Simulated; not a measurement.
# Ag_Ca in CaO (Fm-3m), charge 0, part 2 of 2

Aim: the structure, spin and electronic states of Ag_Ca in CaO (Fm-3m) with charge 0. The model is a cell of 54 host atoms with 1 Ca taken out and 1 Ag put in.

Plane-wave PAW DFT, r2SCAN; relaxation and single points of a defect supercell.

So far: The starting structure; Relaxing the atoms, r2SCAN.

### 3. Single point on the relaxed structure

Level of this step: plane-wave PAW DFT, r2SCAN; single point of a neutral defect supercell on the structure relaxed with r2SCAN; PAW set soft_1.

Defect states can disperse in a cell of this size, so the energy is taken again at a 2×2×2 shifted mesh, on the relaxed structure. This run also reports how far each state near the gap is spread, and the spin density at the nuclei.

The sampling is now a 2×2×2 shifted mesh.

File q0_M1.point/input.yaml:

```yaml
crystal:
  checkpoint: "../q0_M1.relax.run"
  host: checkpoint
basis:
  ecutwfc: 500
  xc_grid: 2
hamiltonian:
  xc: r2scan
  pseudopotentials: { kind: paw, paw: { folder: soft_1 } }
kpoints:
  mp_grid: { grid: [2, 2, 2], shift: [0.5, 0.5, 0.5] }
magnetization:
  spin_polarized: true
  initial_magnetization: 1
  spin_locking: { lock_magnetization: hard }
scf:
  occupations: { method: fermi_dirac, width: 0.01 }
  max_iter: 80
output:
  forces: true
  eigenvalues: true
  charged_corrections:
    epsilon: 3.85
    static_epsilon: 16.67
    defect_position: [0.666667, 0.666667, 0.333333]
  eigenstates: { localisation: true }
  populations: true
  efg: {}
checkpoint:
  read: "../q0_M1.relax.run"
  write: "../q0_M1.point.run"
  compress: false
  write_wavefunctions: false
  write_every: 100000
```

Command:

```sh
dft run input.yaml --threads 4 --pin off --max-ram 15073MiB --backend cpu --events-out ev --progress --plain --runs-dir out
```

Numbers of over 12 decimals in the logs are rounded to 6 here.

What it wrote:

```text
[...]
crystal.checkpoint: the structure is that of <dir>, a `relax` run, at its step 7: its result, under r2scan at a charge of 0 e; 54 atoms read, 0 with a starting moment; crystal.structure_sha256 for this input is
Ag: output.efg is read without spin–orbit coupling, which moves field gradients at and beside such atoms by some per cent and up to a factor of two; PAW files take it under magnetization.noncollinear and magnetization.spin_orbit
[...]
Crystal: 54 atoms, lattice volume = 744.345 Å³
Basis set: ecut = 500 eV, 18883 PW (Γ), exchange–correlation on 150×150×150 points (8 copies of the dense FFT grid, shifted against one another)
Bands: 275, of which v1, the nominal top of the filled ones, is band 221 counted from 1 (220 counted from 0)
Symmetry: 1 space group operations
[...]
k-points: 4 of 8 (time reversal used)
[...]
Stability of the state it starts from, as read at its close in the collinear treatment: not read, because the mixer in use, unlike msr1, does not test its closes by its own steps (another_mixer); its run was given moments
Starting moments: Σ|m| = 1 μB on 54 of 54 sites; this step starts from the density that it was given
[...]
SCF iter   8: F=-70416.361408 eV  HF=-70416.361408 eV  |F-HF|=1.21e-9  |Δ(HF+E_count)|=   9.26e-8  Δρ=1.19e-6 (↑1.03e-6 ↓1.19e-6)  dr2=2.15e-8  dr2_τ=5.20e-10  dr2_m=9.23e-10  M=1.000 μB ∫|m|=1.213 μB  ethr=2.27e-11  ⟨swp⟩=18.0  Hψ=11593  notcnv=0
SCF 1 converged in 8 iterations: F = -70416.361408 eV  dr2 = 2.15e-8
[...]
this state was not tested for a lower state beside it, because the mixer in use, unlike msr1, does not test its closes by its own steps (another_mixer; see scf.mixing.algorithm and scf.lower_state_search)
SCF converged after 8 iterations
Magnetization: 1.0000 μB (221.0000 up, 220.0000 down)
Absolute magnetization: 1.2101 μB (∫|ρ↑−ρ↓|, with the PAW one-centre terms)
[...]
Per-site moments (μB) at R_I (Å): [(0.0017353, 0.960373), (0.00141665, 0.981285), (-3.517360151112352e-5, 0.988759), [... 51 left out ...]
Free energy (F): -70416.361408 eV
[...]
Internal energy: -70416.361408 eV  (E = F + TS)
E sigma→0 (E₀):  -70416.361408 eV
Fermi energy:    8.293347 (↑ 9.957249, ↓ 8.293347) eV
[...]
--- Forces (eV/Å), atoms counted from 1 ---
  atom   1  Ca     0.01224343    -0.00819621     0.00586122
  atom   2  O     -0.00162803    -0.00851330    -0.00415039
  [... 6 atoms left out ...]
  atom   9  Ca     0.01427540     0.00531565     0.00267890
  [... 3 atoms left out ...]
  atom  13  Ca    -0.00410820     0.00096663     0.00686829
  [... 14 atoms left out ...]
  atom  28  O      0.01469034    -0.00198398     0.01397650
  [... 3 atoms left out ...]
  atom  32  O      0.00215816     0.01198887    -0.00165740
  [... 1 atom left out ...]
  atom  34  O     -0.01751400     0.00566827    -0.01406128
  [... 9 atoms left out ...]
  atom  44  O      0.01700531     0.00039010     0.01041212
  atom  45  Ca    -0.00245533     0.00047389    -0.00458276
  atom  46  O     -0.00226039    -0.00518917    -0.00066695
  [... 3 atoms left out ...]
  atom  50  O     -0.01540962     0.00771607    -0.01428877
  atom  51  Ag    -0.00236888    -0.00720118    -0.00377393
  [... 3 atoms left out ...]
  max |Σ_I F_I| component: 5.26e-2 eV/Å
--- PAW observables at the nuclei: V_zz in 10²¹ V/m², potentials from the cell's mean, atoms counted from 1 ---
  [... 16 lines on atoms farther from the defect left out ...]
  atom   9  Ca V_zz =    +0.618605   η = 0.2955   by run symmetry: allowed
            electrostatic potential = -2216.825330 V   contact ρ = 41613.982509 e/Å³   contact ρ_s (e/Å³): all electrons -0.025893, valence -0.027119
  [... 6 lines on atoms farther from the defect left out ...]
  atom  13  Ca V_zz =    +0.458704   η = 0.6769   by run symmetry: allowed
[...]
atom  28  O  V_zz =    +4.344868   η = 0.0570   by run symmetry: allowed
[...]
atom  32  O  V_zz =    +9.038365   η = 0.0055   by run symmetry: allowed
[...]
atom  34  O  V_zz =    +3.083357   η = 0.0638   by run symmetry: allowed
[...]
atom  44  O  V_zz =    +3.096288   η = 0.0632   by run symmetry: allowed
[...]
atom  45  Ca V_zz =    +0.438910   η = 0.9574   by run symmetry: allowed
[...]
atom  46  O  V_zz =    +9.068920   η = 0.0051   by run symmetry: allowed
[...]
atom  50  O  V_zz =    +4.344064   η = 0.0580   by run symmetry: allowed
[...]
atom  51  Ag V_zz =   +14.382406   η = 0.2972   by run symmetry: allowed
[...]
--- Band table (eV; the first three rows and the last of 8) ---
[...]
[... further k-points left out ...]
--- Löwdin populations: 54 sites ---
  site symbol       q [e]    m [muB]
     0     Ca      8.3343     0.0004
     1      O      7.3667     0.0014
  [... 6 atoms left out ...]
     8     Ca      8.3346    -0.0012
  [... 3 atoms left out ...]
    12     Ca      8.3360    -0.0009
  [... 14 atoms left out ...]
    27      O      7.2993     0.0868
  [... 3 atoms left out ...]
    31      O      7.2231     0.2093
  [... 1 atom left out ...]
    33      O      7.3191     0.0501
  [... 9 atoms left out ...]
    43      O      7.3190     0.0502
    44     Ca      8.3359    -0.0008
    45      O      7.2221     0.2105
  [... 3 atoms left out ...]
    49      O      7.2992     0.0868
    50     Ag     18.1442     0.3200
  [... 3 atoms left out ...]
  spilling = 0.017548 (of n_electrons = 441.000000)
```

Elapsed: 84 s, on 4 threads of Intel Xeon 6975P-C (Granite Rapids), shared host; peak memory 5.5 GiB.

Reading the cycles: dr2 is the Hartree energy of the density residual (eV), the measure of convergence; HF is the Harris–Foulkes estimate of the energy, which meets the free energy F at convergence.

Under r2SCAN at a 2×2×2 shifted mesh the largest force component on this structure is 0.02 eV/Å.

From eigenstates.tsv, first k-point; energies on the run's zero. The participation number counts the atoms that a state is spread over, of 54; bands count from 0.

```csv
spin,band,energy (eV),occupation,participation,largest share on,share
down,214,7.172,1.00,27.4,O16,0.06
down,215,7.186,1.00,27.2,O44,0.06
down,216,7.293,1.00,27.5,O38,0.06
down,217,7.421,1.00,28.6,O12,0.05
down,218,7.432,1.00,27.1,O38,0.05
down,219,8.092,1.00,5.8,Ag51,0.29
down,220,8.511,0.00,5.0,Ag51,0.36
down,221,12.315,0.00,44.1,Ca5,0.03
down,222,12.319,0.00,44.3,Ca5,0.03
down,223,12.332,0.00,42.5,Ca11,0.03
down,224,12.774,0.00,27.0,Ag51,0.14
up,215,7.166,1.00,25.5,O12,0.06
up,216,7.275,1.00,26.6,O38,0.06
up,217,7.399,1.00,27.8,O52,0.05
up,218,7.407,1.00,26.2,O12,0.05
up,219,7.683,1.00,6.8,Ag51,0.27
up,220,7.828,1.00,6.0,Ag51,0.27
up,221,12.312,0.00,44.1,Ca5,0.03
up,222,12.318,0.00,44.3,Ca5,0.03
up,223,12.330,0.00,42.3,Ca11,0.03
up,224,12.677,0.00,15.1,Ag51,0.21
up,225,12.783,0.00,41.2,Ca11,0.05
```

Under r2SCAN at the first k-point of a 2×2×2 shifted mesh, the highest filled state is spin down, spread over 6 of 54 atoms, and the lowest empty one, 0.42 eV above it, is spin down, spread over 5 of 54 atoms.

Valence electrons by atom (Löwdin), nearest atoms first, with the excess over far atoms of the same element, which can also hold differences between inequivalent host sites (the log counts sites from 0):

| atom | distance from the centre (Å) | electrons | excess |
| --- | --- | --- | --- |
| Ag51 | 0.01 | 18.144 | - |
| O46 | 2.31 | 7.222 | -0.144 |
| O32 | 2.31 | 7.223 | -0.143 |
| O50 | 2.48 | 7.299 | -0.067 |
| O28 | 2.48 | 7.299 | -0.067 |
| O44 | 2.51 | 7.319 | -0.047 |
| O34 | 2.52 | 7.319 | -0.047 |
| Ca13 | 3.37 | 8.336 | 0.000 |

The largest moments in the atoms' spheres: Ag51 0.37, O46 0.19, O32 0.19, O50 0.08, O28 0.08, O44 0.05 μB.

Isotropic hyperfine couplings from the contact spin densities (Fermi contact term with core polarisation, no dipolar part), the largest:

| atom | isotope | distance from the centre (Å) | contact spin density (e/Å³) | A (MHz) |
| --- | --- | --- | --- | --- |
| Ag51 | 107Ag | 0.01 | -3.45 | 92.9 |
| O46 | 17O | 2.31 | 0.493 | -44.3 |
| O32 | 17O | 2.31 | 0.491 | -44.1 |
| O50 | 17O | 2.48 | 0.160 | -14.3 |
| O28 | 17O | 2.48 | 0.159 | -14.3 |
| O44 | 17O | 2.51 | 0.0720 | -6.5 |
| O34 | 17O | 2.52 | 0.0720 | -6.5 |
| Ca11 | 43Ca | 4.79 | 0.0777 | -3.5 |
| Ca19 | 43Ca | 4.79 | 0.0772 | -3.4 |
| O6 | 17O | 7.19 | 0.0229 | -2.1 |

From the caveats of place-levels on the r2SCAN run of this state at a 2×2×2 shifted mesh, each cut to its opening words:

- charge 0 (1 μB): its alignment with the host at atomic sites is doubtful: the cell is too small to show whether the defect's potential has decayed: take a larger one
- charge 0 (1 μB): flagged: stability check not made

### 4. What came out

```
charge                                                                 : 0
total moment                                                           : 1.00 μB, locked in the input
energy gained in the first finished relaxation of this state as set up : 0.70 eV, from the randomly displaced start
largest displacement from the ideal sites                              : 0.12 Å
neighbours of Ag51                                                     : O 2.31, O 2.31, O 2.48, O 2.48, O 2.52, O 2.52 Å
move of Ag51 off its site                                              : 0.00 Å
highest filled state at the first k-point                              : spin down, spread over 6 of 54 atoms
lowest empty state at the first k-point                                : 0.42 eV above it, spin down, spread over 5 of 54 atoms
largest moment in an atom's sphere                                     : 0.37 μB on Ag51
largest contact hyperfine coupling                                     : 93 MHz (107Ag, Ag51)
```

In words: At charge 0 the cell relaxes by 0.70 eV from its start (a figure that depends in part on that start) in its first finished relaxation; after the last one (r2SCAN) atoms stand up to 0.12 Å from the ideal sites; at the first k-point the highest filled state is spread over 6 of 54 atoms and the lowest empty one lies 0.42 eV above it. place-levels (r2SCAN) holds charge 0 at 1 μB, and puts (+1/0) at 0.49 eV and (0/−1) at 1.00 eV above the valence top, with a gap of 4.20 eV. The energy fell by 0.705 eV from the randomly displaced start; against the sites as typed, O44 ends farthest off, by 0.12 Å, once the mean shift is taken out. Keep in mind: r2SCAN makes the gap too small and tends to spread out bound carriers; spin–orbit coupling, which can matter with heavy atoms, is left out.

[Logs are printed without paths, hosts, clocks, repeated set-up lines and the standing remarks that a program may print on its own settings, such as how far it seeks lower states.]

[Hosts, paths, dates, database ids (printed as entryN), source tags and the programs' standing remarks are cut or masked in the printed files.]

[A defect's name tells the site on which it was built; relaxed atoms can leave that site.]

[For some hosts the program warned that the k-mesh of the response run may be too coarse for force constants and the static dielectric constant; such warnings are not shown here.]
